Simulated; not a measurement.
# Bands by layer and vacuum level of bilayer T-GeI2

Wanted: the bands by layer, the work function or ionisation potential, and valence spectra of bilayer T-GeI2.

Method: DFT, PBEsol, plane-wave PAW, default files, scalar-relativistic, in the first sound run; inputs show where later runs differ.

The database entry behind the starting cell has ideal inner coordinates that were not refined, so it need not match the best structure at ambient conditions.

## (1) The starting structure

It takes space group P-3m1 (No. 164, trigonal). The conventional cell has a = 4.130 Å, b = 4.130 Å, c = 6.790 Å, α = 90.00°, β = 90.00°, γ = 120.00°. Nearest to I lie 3 Ge at 2.93 Å. Ge has 6 I at 2.93 Å nearest. Farther neighbours and most contacts between anions are not listed.

## (2) The crystal that the slab is cut from

The crystal itself, as given and without relaxation, is the reference for what the surface changes.

Contents of input.yaml:

```yaml
crystal:
  lattice:
    - [4.13, 0.0, 0.0]
    - [-2.065, 3.5766849176, 0.0]
    - [0.0, 0.0, 6.79]
  atoms:
    - { symbol: I, position: [0.6666666667, 0.3333333333, 0.75] }
    - { symbol: I, position: [0.3333333333, 0.6666666667, 0.25] }
    - { symbol: Ge, position: [0.0, 0.0, 0.0] }
kpoints:
  mp_grid: { grid: [6, 6, 4] }
scf:
  occupations: { method: fermi_dirac, width: 0.02 }
  n_extra_bands: 4
hamiltonian:
  xc: pbesol
  pseudopotentials: { kind: paw }
output:
  forces: true
  stress: true
```

Run with:

```sh
$ dft run input.yaml --threads 4 --pin off --max-ram 12288MiB --backend cpu --events-out ev --progress --plain --runs-dir out
```

Numbers of over 12 decimals in the logs are rounded to 6 here.

The program printed:

```text
scf.n_extra_bands = 4 over 24 filled bands (N_el = 48.0): the run solves 28 bands
Engine: dft, aarch64-unknown-linux-gnu
Pseudopotentials: kind: paw
Pseudopotential: I, paw, valence charge 17, recommended cutoff 420 eV (normal), I.paw
Pseudopotential: Ge, paw, valence charge 14, recommended cutoff 420 eV (normal), Ge.paw
Functional definition: PBEsol
  exchange = pbesol_x
  correlation = pbesol_c
Crystal: 3 atoms, lattice volume = 100.300 Å³
Basis set: ecut = 420 eV, 1967 PW (Γ), exchange–correlation on 60×60×96 points (8 copies of the dense FFT grid, shifted against one another)
Bands: 28, of which v1, the nominal top of the filled ones, is band 24 counted from 1 (23 counted from 0)
Symmetry: 12 space group operations
Space group: P-3m1 (ITA 164), of the structure as read, at distance tolerance 4.6e-5 Å
k-points: 24 of 144
Non-local potential: I, projectors of the file, l = 0: 2, l = 1: 2, l = 2: 2, l = 3: 2
Non-local potential: Ge, projectors of the file, l = 0: 2, l = 1: 2, l = 2: 3, l = 3: 1
PAW form: soft (Blöchl's): semilocal exchange-correlation on the pseudo side does not see the compensation charge
PAW frozen core: I, regenerated for the run's functional, and the local potential with it (the file was generated under x = pbe(κ = 0.804, μ = 0.219515), c = pbe(β = 0.066725))
PAW frozen core: Ge, regenerated for the run's functional, and the local potential with it (the file was generated under x = pbe(κ = 0.804, μ = 0.219515), c = pbe(β = 0.066725))
PAW one-centre angular grid: I, 590 points (default); XC on 64 Gauss nodes
PAW one-centre angular grid: Ge, 590 points (default); XC on 64 Gauss nodes
Initial density: superposition of atomic densities (neutral atoms: chi_scale 0, normalization atom), corrected by the library's trained network
Initial wavefunctions: pseudopotential atomic-orbital guess
Functional: x = pbesol(κ = 0.804, μ = 0.123457), c = pbesol(β = 0.046)
SCF iter   1: F=—  HF=-19119.050716 eV  |F-HF|=—  |Δ(HF+E_count)|=         —  Δρ=1.70e-3  dr2=3.22e-3  ethr=1.77e-3  ⟨swp⟩=7.4  Hψ=3124  notcnv=0
preconditioner: auto → Resta (q_TF=auto, 2.413 Å⁻¹)  ε∞=4.1  [insulator: Δε(μ)=1.757 eV  Ē_g=8.921 eV  σ=0.020 eV  W_gap=1.00  n_scr=22 (ndim 8)  ℏωp=15.7 eV  f_vac=0.078  D(μ)=0.00/eV (n_scr^D=0)  ε∞_Penn≈4.1]
SCF iter   2: F=—  HF=-19119.048076 eV  |F-HF|=—  |Δ(HF+E_count)|=   2.64e-3  Δρ=1.01e-3  dr2=1.00e-3  ethr=6.71e-6  ⟨swp⟩=2.0  Hψ=1296  notcnv=0
SCF iter   3: F=—  HF=-19119.048231 eV  |F-HF|=—  |Δ(HF+E_count)|=   1.55e-4  Δρ=3.06e-4  dr2=1.72e-4  ethr=2.09e-6  ⟨swp⟩=2.0  Hψ=1344  notcnv=0
SCF iter   4: F=—  HF=-19119.048164 eV  |F-HF|=—  |Δ(HF+E_count)|=   6.68e-5  Δρ=1.07e-4  dr2=1.36e-5  ethr=3.59e-7  ⟨swp⟩=2.0  Hψ=1248  notcnv=0
SCF iter   5: F=—  HF=-19119.048180 eV  |F-HF|=—  |Δ(HF+E_count)|=   1.62e-5  Δρ=6.12e-5  dr2=3.68e-6  ethr=2.83e-8  ⟨swp⟩=2.0  Hψ=1248  notcnv=0
SCF iter   6: F=—  HF=-19119.048179 eV  |F-HF|=—  |Δ(HF+E_count)|=   1.16e-6  Δρ=1.10e-5  dr2=1.82e-7  ethr=7.67e-9  ⟨swp⟩=2.0  Hψ=1248  notcnv=0
SCF iter   7: F=-19119.048180 eV  HF=-19119.048180 eV  |F-HF|=3.24e-8  |Δ(HF+E_count)|=   3.92e-7  Δρ=2.95e-6  dr2=1.97e-8  ethr=2.08e-10  ⟨swp⟩=5.0  Hψ=2336  notcnv=0
SCF 1 converged in 7 iterations: F = -19119.048180 eV  dr2 = 1.97e-8
  greatest PAW one-centre occupation: 0.999 electrons in one spin orbital (limit 2), on the I atom at site 1 (counted from 0), in its partial waves of l = 2
SCF converged after 7 iterations
Free energy (F): -19119.048180 eV
Harris-Foulkes:  -19119.048180 eV  (|F-HF|=3.24e-8)
Internal energy: -19119.048180 eV  (E = F + TS)
E sigma→0 (E₀):  -19119.048180 eV
Fermi energy:    7.489392 eV
--- Per-component energies (eV) ---
  E_band       = -911.228454
  E_kinetic    = 488.424789
  E_local      = -6642.180543  (includes V_loc(G=0)·N_el)
  E_nonlocal   = 235.802317
  E_hartree    = 3230.348459
  E_xc         = -329.342769
  E_vxc        = -321.322718  (∫ρ·V_xc dr)
  E_paw        = -11444.302898  (= ΣΔE_a)
  E_vpaw       = -1132.654809  (= ΣTr[D̂ρ^β])
  E_aug_tail   = 0.000356  (compensation charges beyond the density's cutoff)
  E_ewald      = -4659.540111
  E_core_change = 1.742220  (= ΣΔE_core)
  E_smearing   = -0.000000  (= −TS)
  E_closure    = -0.000000  (closes the sum)
  Σ components = -19119.048180   (vs F -19119.048180, Δ=0.00e0)
--- Forces (eV/Å), atoms counted from 1 ---
  atom   1  I     -0.00000000     0.00000000    -0.29427622
  atom   2  I      0.00000000    -0.00000000     0.29427622
  atom   3  Ge     0.00000000    -0.00000000     0.00000000
  max |Σ_I F_I| component: 5.55e-17 eV/Å
--- Stress (GPa, compression-positive) ---
        1.819365       0.000000      -0.000000
        0.000000       1.819365       0.000000
       -0.000000       0.000000       1.778100
  P = ⅓ Tr σ = 1.8056 GPa (18.056 kbar)
```

Run time: 1.1 s. Hardware: 4 threads of Arm Neoverse V1, shared host; peak memory 0.42 GiB.

Reading the cycles: dr2 is the Hartree energy of the density residual (eV), the measure of convergence; HF is the Harris–Foulkes estimate of the energy, which meets the free energy F at convergence.

This step gave:

```
free energy         : -19119.0482 eV
Fermi energy        : 7.489 eV
gap by band count   : 1.772 eV
symmetry operations : 12
pressure            : 1.806 GPa
```

The largest force, 0.29 eV/Å, shows that the atoms would still move at this level, mesh and basis. At 1.8 GPa the cell is away from the equilibrium volume of this level: left free, it would expand.

## (3) Relaxation

System of this step: GeI2. The cell holds 6 atoms: 4 I and 2 Ge. Cell: a = 4.130 Å, b = 4.130 Å, c = 25.185 Å, α = 90.0°, β = 90.0°, γ = 120.0°. It derives from GeI2. How the cell was made: sheets cut from a layered crystal; 2 sheets. Regions: L1, 1 atom (1 I); L2, 1 atom (1 Ge); L3, 1 atom (1 I); rest, 3 atoms (2 I and 1 Ge). Vacuum lies along c.

Levels and vacuum steps follow bond lengths, so the atoms are relaxed first. A dispersion term is on, which sets the spacing of the sheets.

Contents of input.yaml:

```yaml
crystal:
  lattice:
    - [4.13, 0.0, 0.0]
    - [-2.065, 3.576684918, 0.0]
    - [0.0, 0.0, 25.185]
  atoms:
    - { symbol: I, position: [0.333333333, 0.666666667, 0.702203693] }
    - { symbol: Ge, position: [0.0, 0.0, 0.634802462] }
    - { symbol: I, position: [0.666666667, 0.333333333, 0.567401231] }
    - { symbol: I, position: [0.333333333, 0.666666667, 0.432598769] }
    - { symbol: Ge, position: [0.0, 0.0, 0.365197538] }
    - { symbol: I, position: [0.666666667, 0.333333333, 0.297796307] }
kpoints:
  mp_grid: { grid: [6, 6, 1] }
scf:
  occupations: { method: fermi_dirac, width: 0.02 }
  n_extra_bands: 8
hamiltonian:
  xc: pbesol
  pseudopotentials: { kind: paw }
  dispersion: d3bj
output:
  forces: true
  write_potential: true
  volumetric_format: []
relax:
  f_tol: 0.03
  max_steps: 45
```

The program printed:

```text
[...]
Crystal: 6 atoms, lattice volume = 372.025 Å³
Basis set: ecut = 420 eV, 7189 PW (Γ), exchange–correlation on 60×60×360 points (8 copies of the dense FFT grid, shifted against one another)
Bands: 56, of which v1, the nominal top of the filled ones, is band 48 counted from 1 (47 counted from 0)
Symmetry: 12 space group operations
[...]
k-points: 7 of 36
[...]
SCF iter   1: F=—  HF=-38239.526371 eV  |F-HF|=—  |Δ(HF+E_count)|=         —  Δρ=1.39e-3  dr2=1.46e-2  ethr=1.77e-3  ⟨swp⟩=12.1  Hψ=1812  notcnv=0
[...]
SCF iter   6: F=-38239.521515 eV  HF=-38239.521526 eV  |F-HF|=1.09e-5  |Δ(HF+E_count)|=   5.58e-5  Δρ=4.10e-5  dr2=1.78e-5  ethr=2.34e-8  ⟨swp⟩=9.9  Hψ=3142  notcnv=0
SCF 1 converged in 6 iterations: F = -38239.521515 eV  dr2 = 1.78e-5
[...]
relax step   1: F+E_penalty+E_count = -38239.52151524 eV  Δ(F+E_penalty+E_count) = +0.000e0 eV  max|allowed force component| = 3.242e-1 eV/Å  Δτ_max = 0.0000 Å  (6 SCF iters, dr2 threshold 2.25e-5 eV, accepted)
[...]
iter 1 solved again at ethr=4.91e-5 eV; its pass at ethr=3.10e-3 eV (dr2=4.71e-2 eV) is discarded
[...]
SCF iter   6: F=-38239.545972 eV  HF=-38239.545971 eV  |F-HF|=8.05e-7  |Δ(HF+E_count)|=   7.27e-6  Δρ=2.42e-5  dr2=1.53e-6  ethr=6.84e-9  ⟨swp⟩=11.0  Hψ=3379  notcnv=0
SCF 2 converged in 6 iterations: F = -38239.545972 eV  dr2 = 1.53e-6
relax step   2: F+E_penalty+E_count = -38239.54597212 eV  Δ(F+E_penalty+E_count) = -2.446e-2 eV  max|allowed force component| = 2.330e-1 eV/Å  Δτ_max = 0.1939 Å  (6 SCF iters, dr2 threshold 6.57e-6 eV, accepted)
SCF iter   1: F=—  HF=-38239.562462 eV  |F-HF|=—  |Δ(HF+E_count)|=         —  Δρ=9.30e-4  dr2=4.55e-3  ethr=1.92e-5  ⟨swp⟩=6.0  Hψ=1155  notcnv=0  defer=14
[...]
SCF iter   6: F=-38239.561434 eV  HF=-38239.561434 eV  |F-HF|=1.78e-7  |Δ(HF+E_count)|=   8.22e-8  Δρ=7.96e-6  dr2=2.72e-7  ethr=3.53e-9  ⟨swp⟩=9.9  Hψ=2653  notcnv=0
SCF 3 converged in 6 iterations: F = -38239.561434 eV  dr2 = 2.72e-7
relax step   3: F+E_penalty+E_count = -38239.56143409 eV  Δ(F+E_penalty+E_count) = -1.546e-2 eV  max|allowed force component| = 1.068e-2 eV/Å  Δτ_max = 0.0485 Å  (6 SCF iters, dr2 threshold 3.39e-6 eV, accepted)
[...]
SCF iter   3: F=-38239.561434 eV  HF=-38239.561434 eV  |F-HF|=2.37e-8  |Δ(HF+E_count)|=   8.65e-8  Δρ=2.41e-6  dr2=9.93e-8  ethr=1.04e-10  ⟨swp⟩=8.3  Hψ=2246  notcnv=0
SCF 4 converged in 3 iterations: F = -38239.561434 eV  dr2 = 9.93e-8
relax step   4: F+E_penalty+E_count = -38239.56143409 eV  Δ(F+E_penalty+E_count) = -1.703e-9 eV  max|allowed force component| = 1.069e-2 eV/Å  Δτ_max = 0.0000 Å  (3 SCF iters, accepted)
NSCF: frozen V_eff on 7 k-points
the band table was solved once a step of the walk had ended and its energy, with any forces and stress, was formed, with the checks that follow a solve (2170 applications of the Hamiltonian). They found nothing against the state; the energy, forces and stress were not computed again (output.eigenvalues in the input reference)
SCF converged after 3 iterations
Free energy (F): -38239.561434 eV
[...]
Internal energy: -38239.561434 eV  (E = F + TS)
E sigma→0 (E₀):  -38239.561434 eV
Fermi energy:    1.947232 eV
[...]
--- Forces (eV/Å), atoms counted from 1 ---
  atom   1  I      0.00000000     0.00000000    -0.00913295
  atom   2  Ge     0.00000000    -0.00000000    -0.00621111
  atom   3  I      0.00000000    -0.00000000     0.01068886
  atom   4  I      0.00000000     0.00000000    -0.01068886
  atom   5  Ge     0.00000000     0.00000000     0.00621111
  atom   6  I      0.00000000    -0.00000000     0.00913295
  max |Σ_I F_I| component: 1.16e-18 eV/Å
--- Band table (eV; the first three rows and the last of 7) ---
  k-point 0: bands = [... 44 lower, -0.0300, -0.0300, 0.0655, 0.8576, 2.9025, 3.0751, 3.4756, 3.4756, ... 4 higher]
  k-point 1: bands = [... 44 lower, -0.1214, 0.0425, 0.7488, 0.9561, 3.2476, 3.5695, 3.7997, 3.9590, ... 4 higher]
  k-point 2: bands = [... 44 lower, -0.3671, -0.1362, 0.0111, 0.3547, 3.5438, 3.8951, 4.1517, 4.2439, ... 4 higher]
  k-point 6: bands = [... 44 lower, -0.5446, -0.5446, 0.1371, 0.6305, 4.0216, 4.0216, 4.6760, 4.7449, ... 4 higher]
--- Relaxed structure (4 steps of the walk, 4 accepted, 0 SCFs on fresh bases) ---
  F+E_penalty+E_count = -38239.56143409 eV   max|allowed force component| = 1.069e-2 eV/Å
  atoms:
    - { symbol: I, position: [0.333333, 0.666667, 0.700401] }
    - { symbol: Ge, position: [0, 0, 0.631021] }
    - { symbol: I, position: [0.666667, 0.333333, 0.561631] }
    - { symbol: I, position: [0.333333, 0.666667, 0.438369] }
    - { symbol: Ge, position: [0, 0, 0.368979] }
    - { symbol: I, position: [0.666667, 0.333333, 0.299599] }
```

It took 7.8 s on 4 threads; peak memory 0.85 GiB.

The steps of the relaxation:

```tsv
step	energy less that of the first step (eV)	largest force component (eV/Å)
1	0.0000	0.3242
2	-0.0245	0.2330
3	-0.0399	0.0107
4	-0.0399	0.0107
```

The run keeps the 12 symmetry operations that it works with, so distortions that break them were not tested.

The atoms that moved most (Å):

```tsv
atom	dx	dy	dz	length
I4	0.000	0.000	0.145	0.145
I3	0.000	0.000	-0.145	0.145
Ge2	0.000	0.000	-0.095	0.095
Ge5	0.000	0.000	0.095	0.095
I6	0.000	0.000	0.045	0.045
I1	0.000	0.000	-0.045	0.045
```

Final coordinates:

```xyz
6
Lattice="4.1300 0.0000 0.0000 -2.0650 3.5767 0.0000 0.0000 0.0000 25.1850" Properties=species:S:1:pos:R:3
I     0.0000    2.3845   17.6396
Ge    0.0000    0.0000   15.8923
I     2.0650    1.1922   14.1447
I     0.0000    2.3845   11.0403
Ge    0.0000    0.0000    9.2927
I     2.0650    1.1922    7.5454
```

Numbers from this step:

```
free energy                                                         : -38239.5614 eV
Fermi energy                                                        : 1.947 eV
gap on the k-mesh                                                   : 1.946 eV
ionisation potential, upper face                                    : 5.555 eV
upper vacuum level less the lowest empty level (Kohn–Sham affinity) : 3.609 eV
ionisation potential, lower face                                    : 5.555 eV
```

The relaxation ends 6.7 meV an atom lower, with a largest force component of 0.011 eV/Å.

(Part 1 of 3 ends here.)

[Logs are printed without paths, hosts, clocks, repeated set-up lines and the standing remarks that a program may print on its own settings, such as how far it seeks lower states.]

[Hosts, paths, dates, database ids (printed as entryN), source tags and the programs' standing remarks are cut or masked in the printed files.]

[Maps of the electrostatic potential energy from the program leave out the sawtooth potential of an applied field or a dipole correction, so their vacuum need not be flat; work functions include it.]
